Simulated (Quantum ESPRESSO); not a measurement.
# Sn (Fd-3m): functionals and potentials for phonons

How much do the vibrations of Sn (Fd-3m) move from one level of theory to another?

Calculated with Quantum ESPRESSO 7.5; DFT LDA, scalar-relativistic, plane waves, PseudoDojo norm-conserving pseudopotentials.

The database entry behind the starting cell differs from later determinations by our own check (about 0.3 % short, nanocrystals), so it need not match the best structure at ambient conditions.

**1. Set-up**

It takes space group Fd-3m (No. 227, cubic). The conventional cell has a = 6.467 Å, b = 6.467 Å, c = 6.467 Å, α = 90.00°, β = 90.00°, γ = 90.00°. Nearest to Sn lie 4 Sn at 2.80 Å.

**2. A probe with smearing**

Before anything dear is run, a loose run with smearing shows whether this is a metal and how far the cell is from rest.

The input, probe.in:

```
&CONTROL
  calculation = 'scf'
  prefix      = 'x'
  outdir      = './tmp'
  pseudo_dir  = './pseudo'
  tprnfor     = .true.
  tstress     = .true.
  verbosity   = 'high'
/
&SYSTEM
  ibrav       = 0
  nat         = 2
  ntyp        = 1
  ecutwfc     = 72.0
  occupations = 'smearing'
  smearing    = 'gaussian'
  degauss     = 0.01
/
&ELECTRONS
  conv_thr         = 1.0d-07
  mixing_beta      = 0.7
  electron_maxstep = 100
/
ATOMIC_SPECIES
 Sn    118.7100  Sn.upf
CELL_PARAMETERS angstrom
     0.000000000    3.233342800    3.233342800
     3.233342800    0.000000000    3.233342800
     3.233342800    3.233342800    0.000000000
ATOMIC_POSITIONS crystal
 Sn     0.000000000   0.000000000   0.000000000
 Sn     0.250000000   0.250000000   0.250000000
K_POINTS automatic
 6 6 6 0 0 0
```

The run is started by

```sh
> OMP_NUM_THREADS=1 mpirun -n 4 pw.x -nk 4 -in probe.in > probe.out
```

The log of the run:

```text
[banners, grids, parts of the stress and lines that vanish by symmetry left out]
Program PWSCF v.7.5
     Message from routine setup:
     using ibrav=0 with symmetry is DISCOURAGED, use correct ibrav instead
[...]
kinetic-energy cutoff     =      72.0000  Ry
     charge density cutoff     =     288.0000  Ry
     scf convergence threshold =      1.0E-07
[...]
Exchange-correlation= SLA  PW   NOGX NOGC
                           (   1   4   0   0   0   0   0)
[...]
48 Sym. Ops., with inversion, found (24 have fractional translation)
[...]
(     0          1          0      )
                  (     0          0          1      )
[...]
( -0.0000000  1.0000000  0.0000000 )
                  ( -0.0000000  0.0000000  1.0000000 )
[...]
(     1          0         -1      )
[...]
(    -1          1          0      )       ( -0.2500000 )
                  (     0          1         -1      )       ( -0.2500000 )
[...]
( -1.0000000  0.0000000 -0.0000000 )       ( -0.3535534 )
                  ( -0.0000000  1.0000000 -0.0000000 )       ( -0.3535534 )
[...]
number of k points=    16  Gaussian smearing, width (Ry)=  0.0100
[...]
End of self-consistent calculation
[...]
the Fermi energy is     7.7757 ev
!    total energy              =    -314.31216396 Ry
[...]
convergence has been achieved in   5 iterations
[...]
atom    1 type  1   force =     0.00000000   -0.00000000   -0.00000000
     atom    2 type  1   force =     0.00000000   -0.00000000   -0.00000000
[...]
Total force =     0.000000     Total SCF correction =     0.000000
[...]
total   stress  (Ry/bohr**3)                   (kbar)     P=        2.04
[...]
XML data file, charge density, pseudopotentials, collected wavefunctions

   JOB DONE.
```

It took 10 s on 4 MPI ranks of Intel Xeon at 2.50GHz (Skylake/Cascade Lake), shared host; 39 s of CPU time.

Numbers from this step:

```
volume per atom   : 33.80 Å³
pressure          : 0.2040 GPa
gap on the k-mesh : 0 eV
```

No gap opens on this mesh, so smearing is kept; the start stands at 0.20 GPa.

**3. Relaxing the cell and atoms**

The relaxation runs at a cutoff a fifth above that of the response, since stress converges more slowly with the basis than frequencies do. Forces and stress are brought to rest with tight thresholds.

The input, relax.in:

```
&CONTROL
  calculation   = 'vc-relax'
  prefix        = 'x'
  outdir        = './tmp'
  pseudo_dir    = './pseudo'
  tprnfor       = .true.
  tstress       = .true.
  forc_conv_thr = 2.0d-05
  etot_conv_thr = 1.0d-07
  nstep         = 40
/
&SYSTEM
  ibrav       = 0
  nat         = 2
  ntyp        = 1
  ecutwfc     = 86
  occupations = 'smearing'
  smearing    = 'mv'
  degauss     = 0.02
/
&ELECTRONS
  conv_thr         = 1.0d-11
  mixing_beta      = 0.7
  electron_maxstep = 100
/
&IONS
/
&CELL
  press_conv_thr = 0.2
/
ATOMIC_SPECIES
 Sn    118.7100  Sn.upf
CELL_PARAMETERS angstrom
     0.000000000    3.233342800    3.233342800
     3.233342800    0.000000000    3.233342800
     3.233342800    3.233342800    0.000000000
ATOMIC_POSITIONS crystal
 Sn     0.000000000   0.000000000   0.000000000
 Sn     0.250000000   0.250000000   0.250000000
K_POINTS automatic
 10 10 10 0 0 0
```

The run is started by

```sh
> OMP_NUM_THREADS=1 mpirun -n 4 pw.x -nk 4 -in relax.in > relax.out
```

The log of the run:

```text
[banners, grids, parts of the stress and lines that vanish by symmetry left out]
[banner, memory and clock lines left out]
Program PWSCF v.7.5

[...]
kinetic-energy cutoff     =      86.0000  Ry
     charge density cutoff     =     344.0000  Ry
     scf convergence threshold =      1.0E-11
[...]
energy convergence thresh.=      1.0E-07
     force convergence thresh. =      2.0E-05
     press convergence thresh. =      2.0E-01
     Exchange-correlation= SLA  PW   NOGX NOGC
                           (   1   4   0   0   0   0   0)
[...]
48 Sym. Ops., with inversion, found (24 have fractional translation)
[...]
number of k points=    47  Marzari-Vanderbilt smearing, width (Ry)=  0.0200
[...]
End of self-consistent calculation
[...]
the Fermi energy is     7.8611 ev
!    total energy              =    -314.31461609 Ry
[...]
convergence has been achieved in   9 iterations
[...]
atom    1 type  1   force =     0.00000000    0.00000000   -0.00000000
     atom    2 type  1   force =    -0.00000000   -0.00000000    0.00000000
     Total force =     0.000000     Total SCF correction =     0.000000
[...]
total   stress  (Ry/bohr**3)                   (kbar)     P=        1.22
[...]
number of bfgs steps    =   0
[...]
CELL_PARAMETERS (angstrom)
[...]
ATOMIC_POSITIONS (crystal)
Sn              -0.0000000000        0.0000000000        0.0000000000
Sn               0.2500000000        0.2500000000        0.2500000000
[...]
New effective cutoffs (rho, wfc):  343.53   85.96
[...]
End of self-consistent calculation
[...]
the Fermi energy is     7.8526 ev
!    total energy              =    -314.31461816 Ry
[...]
convergence has been achieved in   3 iterations
[...]
atom    1 type  1   force =     0.00000000   -0.00000000    0.00000000
     atom    2 type  1   force =    -0.00000000    0.00000000   -0.00000000
     Total force =     0.000000     Total SCF correction =     0.000000
[...]
total   stress  (Ry/bohr**3)                   (kbar)     P=        0.93
[...]
number of bfgs steps    =   1
[...]
CELL_PARAMETERS (angstrom)
[...]
ATOMIC_POSITIONS (crystal)
Sn              -0.0000000000        0.0000000000        0.0000000000
Sn               0.2500000000        0.2500000000        0.2500000000
[...]
New effective cutoffs (rho, wfc):  343.37   85.92
[...]
End of self-consistent calculation
[...]
the Fermi energy is     7.8431 ev
!    total energy              =    -314.31461982 Ry
[...]
convergence has been achieved in   6 iterations
[...]
atom    1 type  1   force =     0.00000000    0.00000000   -0.00000000
     atom    2 type  1   force =     0.00000000   -0.00000000   -0.00000000
     Total force =     0.000000     Total SCF correction =     0.000000
[...]
total   stress  (Ry/bohr**3)                   (kbar)     P=        0.63
[...]
number of bfgs steps    =   2
[...]
CELL_PARAMETERS (angstrom)
[...]
ATOMIC_POSITIONS (crystal)
[...]
New effective cutoffs (rho, wfc):  343.14   85.87
[...]
End of self-consistent calculation
[...]
the Fermi energy is     7.8290 ev
!    total energy              =    -314.31462107 Ry
[...]
convergence has been achieved in   5 iterations
[...]
atom    1 type  1   force =    -0.00000000   -0.00000000    0.00000000
     atom    2 type  1   force =    -0.00000000   -0.00000000    0.00000000
     Total force =     0.000000     Total SCF correction =     0.000000
[...]
total   stress  (Ry/bohr**3)                   (kbar)     P=        0.16
[...]
number of bfgs steps    =   3
[...]
CELL_PARAMETERS (angstrom)
[...]
ATOMIC_POSITIONS (crystal)
[...]
New effective cutoffs (rho, wfc):  343.05   85.85
[...]
End of self-consistent calculation
[...]
the Fermi energy is     7.8241 ev
!    total energy              =    -314.31462117 Ry
[...]
convergence has been achieved in   5 iterations
[...]
atom    1 type  1   force =     0.00000000    0.00000000    0.00000000
     atom    2 type  1   force =     0.00000000   -0.00000000   -0.00000000
     Total force =     0.000000     Total SCF correction =     0.000000
[...]
total   stress  (Ry/bohr**3)                   (kbar)     P=        0.00
[...]
bfgs converged in   5 scf cycles and   4 bfgs steps
[...]
End of BFGS Geometry Optimization
     Final enthalpy           =    -314.3146211665 Ry
     File ./tmp/x.bfgs deleted, as requested
[...]
CELL_PARAMETERS (angstrom)
[...]
ATOMIC_POSITIONS (crystal)
Sn              -0.0000000000       -0.0000000000       -0.0000000000
Sn               0.2500000000        0.2500000000        0.2500000000
[...]
Final scf calculation at the relaxed structure.
[...]
kinetic-energy cutoff     =      86.0000  Ry
     charge density cutoff     =     344.0000  Ry
     scf convergence threshold =      1.0E-13
[...]
press convergence thresh. =      2.0E-01
     Exchange-correlation= SLA  PW   NOGX NOGC
                           (   1   4   0   0   0   0   0)
[...]
48 Sym. Ops., with inversion, found (24 have fractional translation)
[...]
number of k points=    47  Marzari-Vanderbilt smearing, width (Ry)=  0.0200
[...]
End of self-consistent calculation
[...]
the Fermi energy is     7.8241 ev
!    total energy              =    -314.31462146 Ry
[...]
convergence has been achieved in  12 iterations
[...]
atom    1 type  1   force =    -0.00000000   -0.00000000    0.00000000
     atom    2 type  1   force =     0.00000000    0.00000000   -0.00000000
     Total force =     0.000000     Total SCF correction =     0.000000
[...]
total   stress  (Ry/bohr**3)                   (kbar)     P=        0.00
[...]
XML data file, charge density, pseudopotentials, collected wavefunctions
```

Wall time 8.5 min (4 MPI ranks).

Little changed from the start: no atom moved by 0.005 Å and no cell edge by 0.1 %.

The last row of the table of steps is pw.x's closing run on a basis chosen anew for the final cell, so its energy can jump.

Read from the output:

```yaml
volume_per_atom: 33.89 Å³
pressure: 0 GPa
```

The volume changes by +0.3 % from the cell with which this run began.

**4. Self-consistent run for the response**

Perturbation theory inherits every error of the wavefunctions, so the threshold is set near the limit of the arithmetic. Smearing stays on, as the first look found no gap above 0.3 eV.

The input, scf.in:

```
&CONTROL
  calculation = 'scf'
  prefix      = 'x'
  outdir      = './tmp'
  pseudo_dir  = './pseudo'
  tprnfor     = .true.
  tstress     = .true.
/
&SYSTEM
  ibrav       = 0
  nat         = 2
  ntyp        = 1
  ecutwfc     = 72.0
  occupations = 'smearing'
  smearing    = 'mv'
  degauss     = 0.02
/
&ELECTRONS
  conv_thr         = 1.0d-12
  mixing_beta      = 0.7
  electron_maxstep = 100
/
ATOMIC_SPECIES
 Sn    118.7100  Sn.upf
CELL_PARAMETERS angstrom
     0.000000000    3.236242008    3.236242008
     3.236242008    0.000000000    3.236242008
     3.236242008    3.236242008    0.000000000
ATOMIC_POSITIONS crystal
 Sn     0.000000000   0.000000000   0.000000000
 Sn     0.250000000   0.250000000   0.250000000
K_POINTS automatic
 12 12 12 0 0 0
```

The run is started by

```sh
> OMP_NUM_THREADS=1 mpirun -n 4 pw.x -nk 4 -in scf.in > scf.out
```

The log of the run:

```text
[banners, grids, parts of the stress and lines that vanish by symmetry left out]
[banner, memory and clock lines left out]
Program PWSCF v.7.5

[...]
kinetic-energy cutoff     =      72.0000  Ry
     charge density cutoff     =     288.0000  Ry
     scf convergence threshold =      1.0E-12
[...]
Exchange-correlation= SLA  PW   NOGX NOGC
                           (   1   4   0   0   0   0   0)
[...]
48 Sym. Ops., with inversion, found (24 have fractional translation)
[...]
number of k points=    72  Marzari-Vanderbilt smearing, width (Ry)=  0.0200
[...]
End of self-consistent calculation
[...]
the Fermi energy is     7.8341 ev
!    total energy              =    -314.31471529 Ry
[...]
convergence has been achieved in  10 iterations
[...]
atom    1 type  1   force =     0.00000000    0.00000000    0.00000000
     atom    2 type  1   force =     0.00000000    0.00000000   -0.00000000
     Total force =     0.000000     Total SCF correction =     0.000000
[...]
total   stress  (Ry/bohr**3)                   (kbar)     P=       -0.26
[...]
XML data file, charge density, pseudopotentials, collected wavefunctions
```

Wall time 84 s (4 MPI ranks); 5.4 min of CPU time.

Numbers from this step:

* pressure: -0.02600 GPa

The cell stands at -0.026 GPa, close enough for phonons.

**5. Linear response at Γ**

At q = 0 one unit cell holds all displacements; symmetry groups them into irreducible representations that are solved one by one. With smeared occupations no response to a homogeneous field can be asked.

The input, ph.in:

```
phonons
&INPUTPH
  prefix       = 'x'
  outdir       = './tmp'
  fildyn       = 'g.dyn'
  tr2_ph       = 1.0d-18
  alpha_mix(1) = 0.4
  nmix_ph      = 8
/
0.000000000000 0.000000000000 0.000000000000
```

The run is started by

```sh
> OMP_NUM_THREADS=1 mpirun -n 4 ph.x -nk 4 -in ph.in > ph.out
```

The log of the run:

```text
[banners, grids, parts of the stress and lines that vanish by symmetry left out]
[banner, memory and clock lines left out]
Program PHONON v.7.5

     ./tmp/x.save/

     IMPORTANT: XC functional enforced from input :
     Exchange-correlation= PW
                           (   1   4   0   0   0   0   0)
     Any further DFT definition will be discarded
     Please, verify this is what you really want

     G-vector sticks info

     Reading collected, re-writing distributed wavefunctions in ./tmp/

     Number and degeneracy of irreps per q-point
       N         xq(1)         xq(2)         xq(3)   N irreps
       1   0.000000000   0.000000000   0.000000000       2
        3   3

     Calculation of q =    0.0000000   0.0000000   0.0000000

     phonons

     bravais-lattice index     =            0
     lattice parameter (alat)  =       8.6488  a.u.
     unit-cell volume          =     457.4563 (a.u.)^3
     number of atoms/cell      =            2
     number of atomic types    =            1
     kinetic-energy cut-off    =      72.0000  Ry
     charge density cut-off    =     288.0000  Ry
     convergence threshold     =      1.0E-18
     beta                      =       0.4000
     number of iterations used =            8
     Exchange-correlation= PW
                           (   1   4   0   0   0   0   0)

     celldm(1)=    8.64878  celldm(2)=    0.00000  celldm(3)=    0.00000
     celldm(4)=    0.00000  celldm(5)=    0.00000  celldm(6)=    0.00000

     crystal axes: (cart. coord. in units of alat)
               a(1) = (  0.0000  0.7071  0.7071 )
               a(2) = (  0.7071  0.0000  0.7071 )
               a(3) = (  0.7071  0.7071  0.0000 )

     reciprocal axes: (cart. coord. in units 2 pi/alat)
               b(1) = ( -0.7071  0.7071  0.7071 )
               b(2) = (  0.7071 -0.7071  0.7071 )
               b(3) = (  0.7071  0.7071 -0.7071 )

     Atoms inside the unit cell:

     Cartesian axes

     site n.  atom      mass           positions (alat units)
        1  Sn    118.7100   tau(    1) = (    0.00000    0.00000    0.00000  )
        2  Sn    118.7100   tau(    2) = (    0.35355    0.35355    0.35355  )

     Computing dynamical matrix for
                    q = (   0.0000000   0.0000000   0.0000000 )

     49 Sym.Ops. (with q -> -q+G )

     G cutoff =  545.6856  (  37917 G-vectors)     FFT grid: ( 48, 48, 48)

     number of k points=    72  Marzari-Vanderbilt smearing, width (Ry)=  0.0200
                       cart. coord. in units 2pi/alat
        k(    1) = (   0.0000000   0.0000000   0.0000000), wk =   0.0011574
        k(    2) = (   0.0589256   0.0589256  -0.0589256), wk =   0.0092593
        k(    3) = (   0.1178511   0.1178511  -0.1178511), wk =   0.0092593
        [... further k-points left out ...]

     PseudoPot. # 1 for Sn read from file:
     ./pseudo/Sn.upf
     Pseudo is Norm-conserving + core correction, Zval = 14.0
     Using radial grid of 1608 points,  6 beta functions with:
                l(1) =   0
                l(2) =   0
                l(3) =   1
                l(4) =   1
                l(5) =   2
                l(6) =   2

     Mode symmetry, O_h (m-3m)  point group:

     Atomic displacements:
     There are    2 irreducible representations

     Representation     1      3 modes -  To be done

     Representation     2      3 modes -  To be done

     Alpha used in Ewald sum =   2.7000

     Representation #   1 modes #   1   2   3

     Self-consistent Calculation
      iter #   1   av.it.:   9.7
      thresh= 1.000E-02 alpha_mix =  0.400 |ddv_scf|^2 =  2.012E-06
      iter #   2   av.it.:  15.4
      thresh= 1.418E-04 alpha_mix =  0.400 |ddv_scf|^2 =  1.326E-08
      iter #   3   av.it.:  15.2
      thresh= 1.151E-05 alpha_mix =  0.400 |ddv_scf|^2 =  8.387E-10
      iter #   4   av.it.:  14.9
      thresh= 2.896E-06 alpha_mix =  0.400 |ddv_scf|^2 =  1.840E-11
      iter #   5   av.it.:  14.9
      thresh= 4.289E-07 alpha_mix =  0.400 |ddv_scf|^2 =  3.163E-13
      iter #   6   av.it.:  15.0
      thresh= 5.624E-08 alpha_mix =  0.400 |ddv_scf|^2 =  2.939E-14
      iter #   7   av.it.:  15.8
      thresh= 1.714E-08 alpha_mix =  0.400 |ddv_scf|^2 =  6.251E-16
      iter #   8   av.it.:  15.8
      thresh= 2.500E-09 alpha_mix =  0.400 |ddv_scf|^2 =  4.588E-18
      iter #   9   av.it.:  14.9
      thresh= 2.142E-10 alpha_mix =  0.400 |ddv_scf|^2 =  9.129E-19

     End of self-consistent calculation

     Convergence has been achieved

     Representation #   2 modes #   4   5   6

     Self-consistent Calculation
      iter #   1   av.it.:   9.5
      thresh= 1.000E-02 alpha_mix =  0.400 |ddv_scf|^2 =  1.415E-06
      iter #   2   av.it.:  15.4
      thresh= 1.190E-04 alpha_mix =  0.400 |ddv_scf|^2 =  1.322E-08
      iter #   3   av.it.:  15.3
      thresh= 1.150E-05 alpha_mix =  0.400 |ddv_scf|^2 =  9.799E-10
      iter #   4   av.it.:  15.3
      thresh= 3.130E-06 alpha_mix =  0.400 |ddv_scf|^2 =  5.253E-12
      iter #   5   av.it.:  15.0
      thresh= 2.292E-07 alpha_mix =  0.400 |ddv_scf|^2 =  4.093E-13
      iter #   6   av.it.:  15.7
      thresh= 6.398E-08 alpha_mix =  0.400 |ddv_scf|^2 =  1.057E-14
      iter #   7   av.it.:  16.0
      thresh= 1.028E-08 alpha_mix =  0.400 |ddv_scf|^2 =  2.826E-16
      iter #   8   av.it.:  15.5
      thresh= 1.681E-09 alpha_mix =  0.400 |ddv_scf|^2 =  7.435E-18
      iter #   9   av.it.:  15.7
      thresh= 2.727E-10 alpha_mix =  0.400 |ddv_scf|^2 =  5.741E-19

     End of self-consistent calculation

     Convergence has been achieved

     Number of q in the star =    1
     List of q in the star:
          1   0.000000000   0.000000000   0.000000000

     Diagonalizing the dynamical matrix

     q = (    0.000000000   0.000000000   0.000000000 )

 **************************************************************************
     freq (    1) =       0.028451 [THz] =       0.949032 [cm-1]
     freq (    2) =       0.028451 [THz] =       0.949032 [cm-1]
     freq (    3) =       0.028451 [THz] =       0.949032 [cm-1]
     freq (    4) =       5.586342 [THz] =     186.340309 [cm-1]
     freq (    5) =       5.586342 [THz] =     186.340309 [cm-1]
     freq (    6) =       5.586342 [THz] =     186.340309 [cm-1]
 **************************************************************************

     Mode symmetry, O_h (m-3m)  point group:

     freq (   1-   3) =          0.9  [cm-1]   --> T_1u G_15  G_4- I
     freq (   4-   6) =        186.3  [cm-1]   --> T_2g G_25' G_5+ R
```

It took 23 min on 4 MPI ranks.

Read from the output:

* largest acoustic frequency at the zone centre before the sum rule: 0.95 cm⁻¹
* highest optical zone-centre mode (no LO-TO term): 186.3 cm⁻¹
* lowest optical zone-centre mode: 186.3 cm⁻¹

The acoustic modes at Γ come out as far as 0.9 cm⁻¹ from zero, where they should vanish, a small numerical error.

(Continued in part 2 of 3.)

[Host names and launcher messages were left out of these logs when they were recorded.]

[Logs are printed without paths, hosts, clocks, repeated set-up lines and the standing remarks that a program may print on its own settings, such as how far it seeks lower states.]

[Hosts, paths, dates, database ids (printed as entryN), source tags and the programs' standing remarks are cut or masked in the printed files.]
